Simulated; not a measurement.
# Sn (I4_1/amd, 2 atoms in the cell): cost and accuracy of phonon frequencies

Aim: how much do the phonons of Sn (I4_1/amd, 2 atoms in the cell) hang on the functional and the potentials, and what does each cost?

Calculated with an electronic-structure code; DFT PBEsol, scalar-relativistic, plane waves, PAW; PAW set soft_1, in the first sound run; inputs show where later runs differ.

This is a report of a sequence of runs, with most program output left out.

## 1. The starting structure

The structure is tetragonal, space group I4_1/amd (No. 141). The conventional cell has a = 5.880 Å, b = 5.880 Å, c = 3.199 Å, α = 90.00°, β = 90.00°, γ = 90.00°. Nearest to Sn lie 6 Sn at 3.05 to 3.20 Å.

## 2. Bringing the structure to rest

The cell and atoms are relaxed, since residual forces and stress would shift the frequencies.

File input.yaml:

```yaml
crystal:
  lattice:
    - [-2.9401404553, 2.9401404553, 1.5993019889]
    - [2.9401404553, -2.9401404553, 1.5993019889]
    - [2.9401404553, 2.9401404553, -1.5993019889]
  atoms:
    - { symbol: Sn, position: [0.75, 0.25, 0.5] }
    - { symbol: Sn, position: [0.0, 0.0, 0.0] }
kpoints:
  mp_grid: { grid: [14, 14, 14] }
hamiltonian:
  xc: pbesol
  pseudopotentials: { kind: paw, paw: { folder: soft_1 }, xc_functional: pbe }
scf:
  occupations: { method: gaussian, width: 0.1 }
output:
  forces: true
  stress: true
  eigenvalues: true
relax:
  adjacent_minimum: "off"
  f_tol: 0.005
  max_steps: 80
  cell: { stress_tol: 0.05 }
```

On the command line:

```console
dft run input.yaml --threads 4 --pin off --max-ram 16384MiB --backend cpu --events-out ev --progress --plain --runs-dir out
```

It took 16 s on 4 threads of Arm Neoverse V1, shared host; peak memory 0.51 GiB.

The steps of the relaxation:

```
step  energy less that of the first step (eV)  largest force component (eV/Å)  pressure (GPa)  volume (Å³)
   1                                   0.0000                          0.0000           -1.48        55.30
   2                                  -0.0064                          0.0000            0.64        53.16
   3                                  -0.0075                          0.0000           -0.03        53.79
   4                                  -0.0075                          0.0000            0.00        53.76
  5*                                  -0.0074                          0.0000            0.00        53.76
```

Relaxation steps marked * repeat the geometry before them on a plane-wave basis chosen anew for their cell, so energy and pressure can jump there.

The run keeps the 16 symmetry operations that it works with, so distortions that break them were not tested.

```
conventional cell, symmetrised  before  after  change
                         a (Å)   5.880  5.820  -1.0 %
                         b (Å)   5.880  5.820  -1.0 %
                         c (Å)   3.199  3.174  -0.8 %
              volume (Å³/atom)   27.65  26.88  -2.8 %
```

Final coordinates:

```
Sn
1.0
    -2.91004    2.91004    1.58694
     2.91004   -2.91004    1.58694
     2.91004    2.91004   -1.58694
Sn
2
Direct
  0.75000 0.25000 0.50000
  0.00000 0.00000 0.00000
```

Numbers from this step:

- pressure: -0.001798 GPa
- volume per atom: 26.88 Å³
- gap on the k-mesh: 0 eV

In this step the volume went from 27.65 to 26.88 Å³/atom.

## 3. Tight relaxation

Phonons need a cell at rest on their own settings, so the relaxation is repeated with tight tolerances on forces and stress, using the mesh and the filling of the phonon run that follows.

input.yaml, the sections that differ from step 2:

```yaml
crystal:
  lattice:
    - [-2.9100404526, 2.9100404526, 1.5869420105]
    - [2.9100404526, -2.9100404526, 1.5869420105]
    - [2.9100404526, 2.9100404526, -1.5869420105]
  atoms:
    - { symbol: Sn, position: [0.75, 0.25, 0.5] }
    - { symbol: Sn, position: [0.0, 0.0, 0.0] }
kpoints:
  mp_grid: { grid: [16, 16, 16] }
scf:
  occupations: { method: methfessel_paxton, width: 0.2 }
relax:
  adjacent_minimum: "off"
  f_tol: 0.001
  max_steps: 60
  cell: { stress_tol: 0.01 }
# hamiltonian, output: as in step 2
```

Elapsed: 23 s, on 4 threads; peak memory 0.58 GiB; 88 s of CPU time.

The steps of the relaxation:

```
step  energy less that of the first step (eV)  largest force component (eV/Å)  pressure (GPa)  volume (Å³)
   1                                   0.0000                          0.0000            0.00        53.76
   2                                  -0.0011                          0.0000           -0.02        53.76
   3                                  -0.0011                          0.0000            0.02        53.71
   4                                  -0.0011                          0.0000           -0.01        53.74
  5*                                  -0.0011                          0.0000           -0.01        53.74
```

Relaxation steps marked * repeat the geometry before them on a plane-wave basis chosen anew for their cell, so energy and pressure can jump there.

The run keeps the 16 symmetry operations that it works with, so distortions that break them were not tested.

```
conventional cell, symmetrised  before  after  change
                         a (Å)   5.820  5.841  +0.4 %
                         b (Å)   5.820  5.841  +0.4 %
                         c (Å)   3.174  3.150  -0.7 %
              volume (Å³/atom)   26.88  26.87  -0.0 %
```

The relaxed structure:

```
Sn
1.0
    -2.92058    2.92058    1.57519
     2.92058   -2.92058    1.57519
     2.92058    2.92058   -1.57519
Sn
2
Direct
  0.75000 0.25000 0.50000
  0.00000 0.00000 0.00000
```

Numbers from this step:

```yaml
pressure: -0.008030 GPa
volume_per_atom: 26.87 Å³
```

The forces vanish by symmetry and the pressure is -0.008 GPa, within the tolerances set. The cell now holds 26.87 Å³/atom.

## 4. Phonons at this level, cutoff 420 eV, level PBEsol, PAW; PAW set soft 1

Phonons at the base level, against which the other rungs are read.

input.yaml, the sections that differ from step 3:

```yaml
crystal:
  lattice:
    - [-2.9205793913, 2.9205793913, 1.5751889776]
    - [2.9205793913, -2.9205793913, 1.5751889776]
    - [2.9205793913, 2.9205793913, -1.5751889776]
  atoms:
    - { symbol: Sn, position: [0.75, 0.25, 0.5] }
    - { symbol: Sn, position: [0.0, 0.0, 0.0] }
output:
  eigenvalues: true
phonons:
  method: dfpt
# kpoints, hamiltonian, scf: as in step 3
# relax: removed
```

Wall time 47 s (4 threads); peak memory 1.8 GiB.

Numbers from this step:

| Item | Value |
| --- | --- |
| sum-rule residual before enforcement | 5.43e-5 eV/Å² |
| point group | 4/mmm |
| highest optical mode at the zone centre (no LO-TO term) | 132.1 cm⁻¹ |
| lowest optical zone-centre mode | 45.61 cm⁻¹ |

Patterns of degenerate modes are one choice out of their space. Modes at Γ:

```
mode  frequency (cm⁻¹)  symmetry
   1               0.0  acoustic
   2               0.0  acoustic
   3               0.0  acoustic
   4              45.6       B1g
   5             132.1        Eg
   6             132.1        Eg
```

Displacements in mode 4 (45.6 cm⁻¹), the largest set to 1:
```
Sn1  0.00  0.00  1.00
Sn2  0.00  0.00 -1.00
```

Displacements in mode 6 (132.1 cm⁻¹), the largest set to 1:
```
Sn1  0.00  1.00  0.00
Sn2  0.00 -1.00  0.00
```

Acoustic zeros apart, the lowest mode solved is real, 45.6 cm⁻¹.

## 5. Relaxation at the next level, cutoff 420 eV, level LDA, PAW; PAW set soft 1

LDA is the simplest rung. It overbinds, so a smaller cell is to be expected. The cell is relaxed at this level first, starting from the base cell; the level goes from PBEsol, PAW; PAW set soft_1 to LDA, PAW; PAW set soft_1.

This step: DFT LDA, scalar-relativistic, plane waves, PAW; PAW set soft_1.

input.yaml, the sections that differ from step 4:

```yaml
hamiltonian:
  xc: lda
  pseudopotentials: { kind: paw, paw: { folder: soft_1 }, xc_functional: pbe }
output:
  forces: true
  stress: true
  eigenvalues: true
relax:
  adjacent_minimum: "off"
  f_tol: 0.001
  max_steps: 60
  cell: { stress_tol: 0.01 }
# crystal, kpoints, scf: as in step 4
# phonons: removed
```

Elapsed: 25 s, on 4 threads; peak memory 0.56 GiB; 95 s of CPU time.

The steps of the relaxation:

```
step  energy less that of the first step (eV)  largest force component (eV/Å)  pressure (GPa)  volume (Å³)
   1                                   0.0000                          0.0000           -1.51        53.74
   2                                  -0.0054                          0.0000            0.80        51.64
   3                                  -0.0070                          0.0000           -0.04        52.35
   4                                  -0.0070                          0.0000            0.00        52.32
  5*                                  -0.0069                          0.0000            0.00        52.32
```

Relaxation steps marked * repeat the geometry before them on a plane-wave basis chosen anew for their cell, so energy and pressure can jump there.

Forces are held to the 16 operations that the run works with; a distortion that breaks them can't arise in this run.

```
conventional cell, symmetrised  before  after  change
                         a (Å)   5.841  5.789  -0.9 %
                         b (Å)   5.841  5.789  -0.9 %
                         c (Å)   3.150  3.122  -0.9 %
              volume (Å³/atom)   26.87  26.16  -2.7 %
```

The relaxed structure:

```
Sn
1.0
    -2.89453    2.89453    1.56108
     2.89453   -2.89453    1.56108
     2.89453    2.89453   -1.56108
Sn
2
Direct
  0.75000 0.25000 0.50000
  0.00000 0.00000 0.00000
```

Numbers from this step:

| Quantity | Value |
| --- | --- |
| pressure | -0.002756 GPa |
| volume per atom | 26.16 Å³ |

The volume is 26.16 Å³/atom, -2.7 % against the base level.

## 6. Phonons at this level, cutoff 420 eV, level LDA, PAW; PAW set soft 1

Phonons at this level's own cell.

input.yaml, the sections that differ from step 5:

```yaml
crystal:
  lattice:
    - [-2.8945264612, 2.8945264612, 1.5610808693]
    - [2.8945264612, -2.8945264612, 1.5610808693]
    - [2.8945264612, 2.8945264612, -1.5610808693]
  atoms:
    - { symbol: Sn, position: [0.75, 0.25, 0.5] }
    - { symbol: Sn, position: [0.0, 0.0, 0.0] }
output:
  eigenvalues: true
phonons:
  method: dfpt
# kpoints, hamiltonian, scf: as in step 5
# relax: removed
```

Run time: 48 s. Hardware: 4 threads; peak memory 1.8 GiB; 2.9 min of CPU time.

Patterns of degenerate modes are one choice out of their space. Modes at Γ:

```
mode  frequency (cm⁻¹)  symmetry
   1               0.0  acoustic
   2               0.0  acoustic
   3               0.0  acoustic
   4              47.2       B1g
   5             134.5        Eg
   6             134.5        Eg
```

Displacements in mode 4 (47.2 cm⁻¹), the largest set to 1:
```
Sn1  0.00  0.00  1.00
Sn2  0.00  0.00 -1.00
```

Displacements in mode 6 (134.5 cm⁻¹), the largest set to 1:
```
Sn1  0.00  1.00  0.00
Sn2  0.00 -1.00  0.00
```

The highest optical mode at the zone centre (no LO-TO term) is 134.5 cm⁻¹, +2.4 cm⁻¹ against the base run, at a volume -2.7 % from the base. Acoustic zeros apart, the lowest mode solved is real, 47.2 cm⁻¹.

## 7. Relaxation at the next level, cutoff 420 eV, level PBE, PAW; PAW set soft 1

PBE is the common GGA; it tends to give cells a little large. The cell is relaxed at this level first, starting from the base cell; the level goes from PBEsol, PAW; PAW set soft_1 to PBE, PAW; PAW set soft_1.

This step: DFT PBE, scalar-relativistic, plane waves, PAW; PAW set soft_1.

File input.yaml:

```yaml
crystal:
  lattice:
    - [-2.9205793913, 2.9205793913, 1.5751889776]
    - [2.9205793913, -2.9205793913, 1.5751889776]
    - [2.9205793913, 2.9205793913, -1.5751889776]
  atoms:
    - { symbol: Sn, position: [0.75, 0.25, 0.5] }
    - { symbol: Sn, position: [0.0, 0.0, 0.0] }
kpoints:
  mp_grid: { grid: [16, 16, 16] }
hamiltonian:
  xc: pbe
  pseudopotentials: { kind: paw, paw: { folder: soft_1 } }
scf:
  occupations: { method: methfessel_paxton, width: 0.2 }
output:
  forces: true
  stress: true
  eigenvalues: true
  write_density: true
  write_potential: true
  elf: true
  volumetric_format: npy
relax:
  adjacent_minimum: "off"
  f_tol: 0.001
  max_steps: 60
  cell: { stress_tol: 0.01 }
```

It took 27 s on 4 threads; peak memory 0.59 GiB.

Step by step:

```
step  energy less that of the first step (eV)  largest force component (eV/Å)  pressure (GPa)  volume (Å³)
   1                                   0.0000                          0.0000            2.99        53.74
   2                                  -0.0225                          0.0000           -1.01        58.07
   3                                  -0.0267                          0.0000           -0.11        56.92
   4                                  -0.0268                          0.0000            0.00        56.79
  5*                                  -0.0270                          0.0000            0.00        56.79
```

Relaxation steps marked * repeat the geometry before them on a plane-wave basis chosen anew for their cell, so energy and pressure can jump there.

Forces are held to the 16 operations that the run works with; a distortion that breaks them can't arise in this run.

```
conventional cell, symmetrised  before  after  change
                         a (Å)   5.841  5.947  +1.8 %
                         b (Å)   5.841  5.947  +1.8 %
                         c (Å)   3.150  3.211  +1.9 %
              volume (Å³/atom)   26.87  28.40  +5.7 %
```

The relaxed structure:

```
Sn
1.0
    -2.97359    2.97359    1.60573
     2.97359   -2.97359    1.60573
     2.97359    2.97359   -1.60573
Sn
2
Cartesian
  0.0000 2.9736 0.8029
  0.0000 0.0000 0.0000
```

The volume is 28.40 Å³/atom, +5.7 % against the base level.

## 8. Phonons at this level, cutoff 420 eV, level PBE, PAW; PAW set soft 1

input.yaml, the sections that differ from step 7:

```yaml
crystal:
  lattice:
    - [-2.9735933368, 2.9735933368, 1.6057258465]
    - [2.9735933368, -2.9735933368, 1.6057258465]
    - [2.9735933368, 2.9735933368, -1.6057258465]
  atoms:
    - { symbol: Sn, position: [0.75, 0.25, 0.5] }
    - { symbol: Sn, position: [0.0, 0.0, 0.0] }
output:
  eigenvalues: true
phonons:
  method: dfpt
# kpoints, hamiltonian, scf: as in step 7
# relax: removed
```

Wall time 54 s (4 threads); peak memory 1.9 GiB; 3.3 min of CPU time.

The highest optical mode at the zone centre (no LO-TO term) is 121.1 cm⁻¹, -11.1 cm⁻¹ against the base run, at a volume +5.7 % from the base. Acoustic zeros apart, the lowest mode solved is real, 42.9 cm⁻¹.

## 9. Relaxation at the next level, cutoff 420 eV, level PBE+D3(BJ), PAW; PAW set soft 1

PBE is the common GGA; it tends to give cells a little large. A dispersion correction is added, which pulls weakly bound parts together and so changes the cell and the soft modes. The cell is relaxed at this level first, starting from the base cell; the level goes from PBEsol, PAW; PAW set soft_1 to PBE+D3(BJ), PAW; PAW set soft_1. More than one thing changes, so a shift can't be laid on one alone.

This step: DFT PBE+D3(BJ), scalar-relativistic, plane waves, PAW; PAW set soft_1.

File input.yaml:

```yaml
crystal:
  lattice:
    - [-2.9205793913, 2.9205793913, 1.5751889776]
    - [2.9205793913, -2.9205793913, 1.5751889776]
    - [2.9205793913, 2.9205793913, -1.5751889776]
  atoms:
    - { symbol: Sn, position: [0.75, 0.25, 0.5] }
    - { symbol: Sn, position: [0.0, 0.0, 0.0] }
kpoints:
  mp_grid: { grid: [16, 16, 16] }
hamiltonian:
  xc: pbe
  dispersion: d3bj
  pseudopotentials: { kind: paw, paw: { folder: soft_1 } }
scf:
  occupations: { method: methfessel_paxton, width: 0.2 }
output:
  forces: true
  stress: true
  eigenvalues: true
relax:
  adjacent_minimum: "off"
  f_tol: 0.001
  max_steps: 60
  cell: { stress_tol: 0.01 }
```

Wall time 25 s (4 threads); peak memory 0.58 GiB.

The steps of the relaxation:

```
step  energy less that of the first step (eV)  largest force component (eV/Å)  pressure (GPa)  volume (Å³)
   1                                   0.0000                          0.0000            0.66        53.74
   2                                  -0.0010                          0.0000           -0.28        54.67
   3                                  -0.0013                          0.0000           -0.01        54.39
   4                                  -0.0013                          0.0000            0.00        54.38
  5*                                  -0.0013                          0.0000            0.00        54.38
```

Relaxation steps marked * repeat the geometry before them on a plane-wave basis chosen anew for their cell, so energy and pressure can jump there.

The run keeps the 16 symmetry operations that it works with, so distortions that break them were not tested.

```
conventional cell, symmetrised  before  after  change
                         a (Å)   5.841  5.864  +0.4 %
                         b (Å)   5.841  5.864  +0.4 %
                         c (Å)   3.150  3.164  +0.4 %
              volume (Å³/atom)   26.87  27.19  +1.2 %
```

Final coordinates:

```xyz
2
Lattice="-2.9318 2.9318 1.5818 2.9318 -2.9318 1.5818 2.9318 2.9318 -1.5818" Properties=species:S:1:pos:R:3 pbc="T T T"
Sn    0.0000    2.9318    0.7909
Sn    0.0000    0.0000    0.0000
```

The volume is 27.19 Å³/atom, +1.2 % against the base level.

The cell grew by 1.2 % in volume.

## 10. Phonons at this level, cutoff 420 eV, level PBE+D3(BJ), PAW; PAW set soft 1

input.yaml, the sections that differ from step 9:

```yaml
crystal:
  lattice:
    - [-2.9317751117, 2.9317751117, 1.5818122145]
    - [2.9317751117, -2.9317751117, 1.5818122145]
    - [2.9317751117, 2.9317751117, -1.5818122145]
  atoms:
    - { symbol: Sn, position: [0.75, 0.25, 0.5] }
    - { symbol: Sn, position: [0.0, 0.0, 0.0] }
output:
  eigenvalues: true
phonons:
  method: dfpt
# kpoints, hamiltonian, scf: as in step 9
# relax: removed
```

Run time: 51 s. Hardware: 4 threads; peak memory 1.9 GiB; 3.2 min of CPU time.

The highest optical mode at the zone centre (no LO-TO term) is 133.6 cm⁻¹, +1.5 cm⁻¹ against the base run, at a volume +1.2 % from the base. Acoustic zeros apart, the lowest mode solved is real, 45.3 cm⁻¹.

[end of part 1 of 2]

[Logs are printed without paths, hosts, clocks, repeated set-up lines and the standing remarks that a program may print on its own settings, such as how far it seeks lower states.]

[Hosts, paths, dates, database ids (printed as entryN), source tags and the programs' standing remarks are cut or masked in the printed files.]
